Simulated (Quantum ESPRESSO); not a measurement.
# Magnetic state of TmMg from several starts, part 2 of 2

Aim: find out which collinear order of TmMg costs least.

Quantum ESPRESSO 7.5; PBE with U = 6 eV on Tm f (atomic projectors); plane waves with SSSP 1.3 efficiency PBE potentials, no spin-orbit coupling.

So far, absolute magnetization (μB): step 2 (run 1, typed as ferro +) 1.09.

### 5. Run 4, typed as antiferro q=(1/2,1/2,1/2) +−

This order needs a doubled cell of 4 atoms.

pw.in

```
&CONTROL
  calculation = 'scf'
  prefix = 'pwscf'
  outdir = './tmp'
  pseudo_dir = './pseudo'
  disk_io = 'nowf'
/
&SYSTEM
  ibrav = 0
  nat = 4
  ntyp = 3
  ecutwfc = 50
  ecutrho = 400
  nbnd = 34
  occupations = 'smearing'
  smearing = 'fd'
  degauss = 0.00999582
  nspin = 2
  starting_magnetization(1) = 0.087
  starting_magnetization(2) = -0.087
  starting_magnetization(3) = 0
/
&ELECTRONS
  conv_thr = 8d-09
  electron_maxstep = 150
  mixing_beta = 0.3
/
ATOMIC_SPECIES
Tm1   168.9342 Tm.paw.z_23.atompaw.wentzcovitch.v1.2.upf
Tm2   168.9342 Tm.paw.z_23.atompaw.wentzcovitch.v1.2.upf
Mg     24.3050 Mg.pbe-n-kjpaw_psl.0.3.0.UPF
CELL_PARAMETERS angstrom
   7.4980000000    0.0000000000    0.0000000000
   3.7490000000    3.7490000000    0.0000000000
   3.7490000000    0.0000000000    3.7490000000
ATOMIC_POSITIONS crystal
Tm1     0.7500000000    0.5000000000    0.5000000000
Tm2     0.2500000000    0.5000000000    0.5000000000
Mg      0.0000000000    0.0000000000    0.0000000000
Mg      0.5000000000    0.0000000000    0.0000000000
K_POINTS automatic
4 8 8 0 0 0
HUBBARD {atomic}
U Tm1-4f 6.0000
U Tm2-4f 6.0000
```

The run is started by

```sh
$ OMP_NUM_THREADS=1 mpirun -n 2 pw.x -nk 2 -in pw.in > pw.out
```

Log:

```text
     [... lines left out ...]
Program PWSCF v.7.5 starts
     [... lines left out ...]
     number of atoms/cell      =            4
     [... lines left out ...]
     number of electrons       =        50.00
     number of Kohn-Sham states=           34
     kinetic-energy cutoff     =      50.0000  Ry
     charge density cutoff     =     400.0000  Ry
     scf convergence threshold =      8.0E-09
     [... lines left out ...]
     48 Sym. Ops., with inversion, found (24 have fractional translation)
     [... lines left out ...]
     number of k points=    19  Fermi-Dirac smearing, width (Ry)=  0.0100
     [... lines left out ...]
     iteration # 52     ecut=    50.00 Ry     beta= 0.30
     [... lines left out ...]
     Magnetic moment per site  (integrated on atomic sphere of radius R)
     atom   1 (R=0.179)  charge= 21.3550  magn=  1.0526
     atom   2 (R=0.179)  charge= 21.2414  magn= -1.4014
     atom   3 (R=0.179)  charge=  1.2567  magn=  0.0115
     atom   4 (R=0.179)  charge=  1.2567  magn=  0.0115
     [... lines left out ...]
     Tr[ns(  1)] (up, down, total) =   6.95809  5.92354 12.88163
     [... lines left out ...]
     Tr[ns(  2)] (up, down, total) =   5.62262  6.99901 12.62163
     [... lines left out ...]
     the Fermi energy is     9.1961 ev
!    total energy              =   -1959.74980103 Ry
     [... lines left out ...]
     estimated scf accuracy    <          7.5E-09 Ry
     smearing contrib. (-TS)   =      -0.03213068 Ry
     [... lines left out ...]
     total magnetization       =    -0.28 Bohr mag/cell
     absolute magnetization    =     2.54 Bohr mag/cell
     convergence has been achieved in  52 iterations
```

Run time: 11 min. Hardware: 2 MPI ranks of Arm Neoverse V1, shared host; peak memory 1.3 GiB.

This step gave:

- smearing term TS: 0.4372 eV
- magnetization: -0.282 μB
- absolute magnetization: 2.54 μB
- final state: ferrimagnetic
- largest moment: 1.401 μB

### 6. Start 5: no spin polarisation

pw.in

```
&CONTROL
  calculation = 'scf'
  prefix = 'pwscf'
  outdir = './tmp'
  pseudo_dir = './pseudo'
  disk_io = 'nowf'
/
&SYSTEM
  ibrav = 0
  nat = 2
  ntyp = 2
  ecutwfc = 50
  ecutrho = 400
  nbnd = 19
  occupations = 'smearing'
  smearing = 'fd'
  degauss = 0.00999582
/
&ELECTRONS
  conv_thr = 4d-09
  electron_maxstep = 150
  mixing_beta = 0.3
/
ATOMIC_SPECIES
Tm    168.9342 Tm.paw.z_23.atompaw.wentzcovitch.v1.2.upf
Mg     24.3050 Mg.pbe-n-kjpaw_psl.0.3.0.UPF
CELL_PARAMETERS angstrom
   3.7490000000    0.0000000000    0.0000000000
   0.0000000000    3.7490000000    0.0000000000
   0.0000000000    0.0000000000    3.7490000000
ATOMIC_POSITIONS crystal
Tm      0.5000000000    0.5000000000    0.5000000000
Mg      0.0000000000    0.0000000000    0.0000000000
K_POINTS automatic
8 8 8 0 0 0
HUBBARD {atomic}
U Tm-4f 6.0000
```

Log:

```text
     [... lines left out ...]
Program PWSCF v.7.5 starts
     [... lines left out ...]
     number of atoms/cell      =            2
     [... lines left out ...]
     number of electrons       =        25.00
     number of Kohn-Sham states=           19
     kinetic-energy cutoff     =      50.0000  Ry
     charge density cutoff     =     400.0000  Ry
     scf convergence threshold =      4.0E-09
     [... lines left out ...]
     48 Sym. Ops., with inversion, found
     [... lines left out ...]
     number of k points=    35  Fermi-Dirac smearing, width (Ry)=  0.0100
     [... lines left out ...]
     iteration # 25     ecut=    50.00 Ry     beta= 0.30
     [... lines left out ...]
     Tr[ns(  1)] =  13.01147
     [... lines left out ...]
     the Fermi energy is     9.0526 ev
!    total energy              =    -979.74782858 Ry
     [... lines left out ...]
     estimated scf accuracy    <          1.3E-09 Ry
     smearing contrib. (-TS)   =      -0.03032858 Ry
     [... lines left out ...]
     convergence has been achieved in  25 iterations
```

Elapsed: 52 s, on 2 MPI ranks; peak memory 0.6 GiB.

Numbers from this step:

| Quantity | Value |
| --- | --- |
| smearing term TS | 0.4126 eV |
| final state | non-magnetic (no spin polarisation) |

### 7. A faulty input

As a test, an input with a fault in it is run.

pw.in: that of step 6 with these lines changed.

```diff
@@ -13,3 +13,3 @@
   ecutrho = 400
-  nbnd = 19
+  nbnd = 20
   occupations = 'smearing'
@@ -17,2 +17,5 @@
   degauss = 0.00999582
+  nspin = 2
+  starting_magnetization(1) = 0.087
+  starting_magnetization(2) = 0
 /
@@ -20,3 +23,3 @@
   conv_thr = 4d-09
-  electron_maxstep = 150
+  electron_maxstep = 50
   mixing_beta = 0.3
@@ -36,2 +39,2 @@
 HUBBARD {atomic}
-U Tm-4f 6.0000
+U Tm-4f -4.0000
```

Log:

```text
     [... lines left out ...]
Program PWSCF v.7.5 starts
     Error in routine card_hubbard (2):
     Unknown case for lda_plus_u_kind...
 %%%%%%%%%%%%%%%%%%%%%%%%%%%%%%%%%%%%%%%%%%%%%%%%%%%%%%%%%%%%%%%%%%%%%%%%%%%%%%
     stopping ...
```

The job ended after 0.51 s (2 MPI ranks; peak memory 0.05 GiB).

The program refused the input before any cycle.

The program's message: “card_hubbard (2): Unknown case for lda_plus_u_kind...”

The fault put into the input: a negative U.

### 8. The states side by side

An order is kept where moments of 0.15 μB or more survive with the typed signs; meshes match where a doubled cell samples the same k points as the first cell.

Ferrimagnetic means that a moment over 0.15 μB on a transition or rare-earth metal, induced ones included, opposes the net moment. Orders:

```csv
start,final state,typed order kept,energy over the lowest (meV a seeded atom),largest site moment (μB),net moment (μB a cell of the first run),mesh matched,CPU time (s)
ferro +,ferromagnetic,yes,1505,1.028,0.9734,yes,159
"antiferro q=(1/2,1/2,1/2) +-",ferrimagnetic,yes,0,1.401,0.141,yes,1316
no spin polarisation,non-magnetic,-,1729,0,0,yes,104.8
```

### 9. Fillings of the first corrected shells

```csv
start,type,spin,occupation numbers
ferro +,Tm,up,0.994 0.994 0.994 0.995 0.996 0.996 0.996
ferro +,Tm,down,0.843 0.845 0.845 0.845 0.855 0.855 0.855
"antiferro q=(1/2,1/2,1/2) +-",Tm1,up,0.993 0.993 0.993 0.994 0.994 0.994 0.998
"antiferro q=(1/2,1/2,1/2) +-",Tm1,down,0.000 0.987 0.987 0.987 0.987 0.987 0.987
"antiferro q=(1/2,1/2,1/2) +-",Tm2,up,0.543 0.543 0.543 0.998 0.998 0.998 0.998
"antiferro q=(1/2,1/2,1/2) +-",Tm2,down,0.999 1.000 1.000 1.000 1.000 1.000 1.000
```

### 10. Summary of results

| Item | Value |
| --- | --- |
| moments, largest by run | 1.03, 1.40, 0 μB |
| spread of the energies of the runs with moments | 1505 meV a seeded atom |

Under a U these runs seem to end in unlike orbital states: the fillings of their corrected shells differ, or their energies lie too far apart for exchange alone. The differences are then no exchange energies, and the ranking says little of the magnetic order. Seeding all runs from one set of occupation matrices is the usual remedy. Open 4f shells have many stationary orbital fillings, so the state need not be the lowest, and spin-only moments miss the orbital part. Energies are free energies at an electronic temperature of 1580 K, which lowers moments and differences where the moments are itinerant. Degenerate orbitals of a corrected shell are partly filled. Whether a state of lower symmetry lies under this one was not tested; under a U it often does.

[Logs and program files are shortened in this print: banners, set-up blocks, solver, clock and traceback lines can be left out without a mark of their own.]

[Logs are printed without paths, hosts, clocks, repeated set-up lines and the standing remarks that a program may print on its own settings, such as how far it seeks lower states.]

[Hosts, paths, dates, database ids (printed as entryN), source tags and the programs' standing remarks are cut or masked in the printed files.]

[Where a cell is said to come from a database of computed structures, the database is the Materials Project.]
